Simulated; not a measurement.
# Angle-resolved view of bilayer T-HfS2, part 2 of 2

How far below the vacuum do the levels of bilayer T-HfS2 lie, and where along the normal do they sit?

DFT, PBEsol, plane-wave PAW, default files, scalar-relativistic (the session's first sound run).

So far, ionisation potential, upper face (eV): step 2 (relaxation) 6.36.

### Step 3. Bands by layer (continued)

How the area divides among the shells (%):

| shell | 21.2 eV | 100 eV | 1486.7 eV | 5414.7 eV |
| --- | --- | --- | --- | --- |
| S 3s | 0.0 | 7.4 | 3.6 | 15.2 |
| S 3p | 56.0 | 19.3 | 2.1 | 2.5 |
| Hf 5d | 43.8 | 2.1 | 2.6 | 9.9 |
| Hf 4f | 0.0 | 71.1 | 91.6 | 71.0 |

Regions along c: top from 14.0 to 20.2 Å, middle from 9.9 to 14.0 Å.

States with weight above 0.08 nearest the zero at K of the zone, within the window kept, -5.0 to 5.3 eV (levels that the program groups as degenerate share a row):

| E (eV) | weight, total | weight, top | weight, middle |
| --- | --- | --- | --- |
| -3.71 | 2.00 | 0.36 | 1.28 |
| -3.48 | 2.00 | 0.87 | 0.25 |
| -2.03 | 1.00 | 0.31 | 0.39 |
| -1.99 | 2.00 | 0.71 | 0.57 |
| -1.73 | 2.00 | 0.62 | 0.75 |
| -1.61 | 1.00 | 0.25 | 0.50 |
| 2.56 | 1.00 | 0.39 | 0.21 |
| 2.71 | 1.00 | 0.40 | 0.20 |
| 3.49 | 2.00 | 0.80 | 0.40 |
| 3.69 | 2.00 | 0.80 | 0.40 |

States with weight above 0.08 nearest the zero at Γ of the zone, within the window kept, -5.0 to 5.3 eV (levels that the program groups as degenerate share a row):

| E (eV) | weight, total | weight, top | weight, middle |
| --- | --- | --- | --- |
| -2.80 | 2.00 | 0.68 | 0.65 |
| -2.77 | 2.00 | 0.70 | 0.61 |
| -1.32 | 1.00 | 0.34 | 0.33 |
| -0.20 | 1.00 | 0.31 | 0.39 |
| -0.11 | 2.00 | 0.55 | 0.91 |
| 0.00 | 2.00 | 0.54 | 0.91 |
| 1.94 | 2.00 | 0.80 | 0.40 |
| 1.97 | 2.00 | 0.80 | 0.39 |
| 2.77 | 1.00 | 0.33 | 0.35 |
| 2.87 | 1.00 | 0.29 | 0.42 |

States with weight above 0.08 nearest the zero at M of the zone, within the window kept, -5.0 to 5.3 eV (levels that the program groups as degenerate share a row):

| E (eV) | weight, total | weight, top | weight, middle |
| --- | --- | --- | --- |
| -2.59 | 1.00 | 0.27 | 0.46 |
| -2.45 | 1.00 | 0.32 | 0.35 |
| -2.36 | 1.00 | 0.41 | 0.17 |
| -2.25 | 1.00 | 0.20 | 0.60 |
| -1.61 | 1.00 | 0.36 | 0.27 |
| -1.25 | 1.00 | 0.31 | 0.37 |
| -1.04 | 1.00 | 0.28 | 0.45 |
| -0.92 | 1.00 | 0.30 | 0.40 |
| 1.21 | 1.00 | 0.36 | 0.27 |
| 1.25 | 1.00 | 0.31 | 0.38 |

The largest force component on a free atom is 0.076 eV/Å. The relaxation held a dispersion term that this run leaves out, so the two needn't agree; the term doesn't enter the levels.

### Step 4. With spin–orbit coupling

This step: DFT, PBEsol, plane-wave PAW, default files, with spin-orbit coupling.

Spin–orbit coupling splits and shifts levels of heavy atoms, so the bands are solved again with spinors.

input.yaml

```yaml
crystal:
  lattice:
    - [3.6396641799, 0.0, 0.0]
    - [-1.81983209, 3.1520416411, 0.0]
    - [0.0, 0.0, 23.9143686843]
  atoms:
    - { symbol: S, position: [0.3333333333, 0.6666666667, 0.6762654577] }
    - { symbol: Hf, position: [0.0, 0.0, 0.6169015586] }
    - { symbol: S, position: [0.6666666667, 0.3333333333, 0.5575575791] }
    - { symbol: S, position: [0.3333333333, 0.6666666667, 0.4424424209] }
    - { symbol: Hf, position: [0.0, 0.0, 0.3830984414] }
    - { symbol: S, position: [0.6666666667, 0.3333333333, 0.3237345423] }
kpoints:
  mp_grid: { grid: [12, 12, 1] }
  band_path:
    path:
      - [0.3333333333333, 0.3333333333333, 0.0]
      - [0.0, 0.0, 0.0]
      - [0.5, 0.0, 0.0]
      - [0.3333333333333, 0.3333333333333, 0.0]
    npoints: 20
scf:
  occupations: { method: fermi_dirac, width: 0.02 }
  n_extra_bands: 18
hamiltonian:
  xc: pbesol
  pseudopotentials: { kind: paw_fr }
output:
  forces: true
  write_potential: true
  volumetric_format: []
  fatbands: true
magnetization:
  noncollinear: true
  spin_orbit: true
```

On the command line:

```sh
dft run input.yaml --threads 4 --pin off --max-ram 10240MiB --backend cpu --events-out ev --progress --plain --runs-dir out
```

Run time: 2.1 min. Hardware: 4 threads of Intel Xeon 6975P-C (Granite Rapids), shared host; peak memory 2.5 GiB.

This step gave:

```yaml
free_energy: -34781.5221 eV
fermi_energy: 1.694 eV
gap_on_the_k_mesh: 1.139 eV
gap_on_the_path: 1.139 eV
least_direct_gap_on_the_path: 1.847 eV
valence_top_on_path: 0 eV
ionisation_potential_upper_face: 6.298 eV
upper_vacuum_level_less_the_lowest_empty_level_kohn_sham_affinity: 5.159 eV
ionisation_potential_lower_face: 6.298 eV
```

The electronic bands at the labelled points (eV, zero at the valence-band maximum; v1 is the highest filled band, c1 the lowest empty one):

| point | v4 | v3 | v2 | v1 | c1 | c2 | c3 | c4 |
| --- | --- | --- | --- | --- | --- | --- | --- | --- |
| K | -1.80 | -1.80 | -1.66 | -1.66 | 2.48 | 2.48 | 2.63 | 2.63 |
| halfway | -0.67 | -0.67 | -0.56 | -0.56 | 2.19 | 2.19 | 2.31 | 2.31 |
| Γ | -0.12 | -0.12 | 0.00 | 0.00 | 1.85 | 1.85 | 1.88 | 1.88 |
| halfway | -0.75 | -0.75 | -0.36 | -0.36 | 1.52 | 1.52 | 1.56 | 1.56 |
| M | -1.19 | -1.19 | -0.92 | -0.92 | 1.14 | 1.14 | 1.18 | 1.18 |
| halfway | -1.55 | -1.55 | -1.24 | -1.24 | 1.91 | 1.91 | 2.04 | 2.04 |
| K | -1.80 | -1.80 | -1.66 | -1.66 | 2.48 | 2.48 | 2.63 | 2.63 |

The two runs compared:

| quantity | this run | base run | difference |
| --- | --- | --- | --- |
| ionisation potential, upper face (eV) | 6.2975 | 6.3695 | -0.0720 |
| upper vacuum level less the lowest empty level (Kohn–Sham affinity) (eV) | 5.1585 | 5.1627 | -0.00420 |
| gap on the k-mesh (eV) | 1.1390 | 1.2068 | -0.0678 |

The two runs differ clearly in the gap on the k-mesh: 1.14 eV against 1.21 eV.

### Step 5. Outcome

| Item | Value |
| --- | --- |
| ionisation potential | 6.37 eV |
| electron affinity (Kohn–Sham) | 5.16 eV |

**Reading.** The valence top of bilayer T-HfS2 lies 6.37 eV below the vacuum and the lowest empty level 5.16 eV without spin–orbit coupling (6.30 and 5.16 eV with it). The gap on the path is indirect, from Γ to M; with spin–orbit coupling it is indirect, from Γ to M, 1.14 eV. At 21.2 eV the valence spectrum has its highest listed peak within 9.85 eV at 2.5 eV (Hf 5d). At 1486.7 eV the valence spectrum has its highest listed peak within 13 eV at 11.8 eV (Hf 4f). The shell named is the one with most of the intensity, cross sections included, not always the one with most states there. In the main run, from 1486.7 eV towards hard X-rays the S 3s share grows by 12 points, as its cross section falls more slowly with photon energy than those of the shells it gains on. With spin-orbit coupling on, the ionisation potential moves from 6.37 to 6.30 eV. The structure comes from a computed Materials Project entry, not from a measurement. The in-plane lattice is the parent's, not this functional's own, and band edges are sensitive to such strain. Semilocal functionals put filled localised shells such as Hf 4f too near the top of the filled states. The affinity uses the Kohn–Sham gap, which is too small, so the true affinity is lower and the true ionisation potential usually higher.

[Logs are printed without paths, hosts, clocks, repeated set-up lines and the standing remarks that a program may print on its own settings, such as how far it seeks lower states.]

[Hosts, paths, dates, database ids (printed as entryN), source tags and the programs' standing remarks are cut or masked in the printed files.]

[Maps of the electrostatic potential energy from the program leave out the sawtooth potential of an applied field or a dipole correction, so their vacuum need not be flat; work functions include it.]
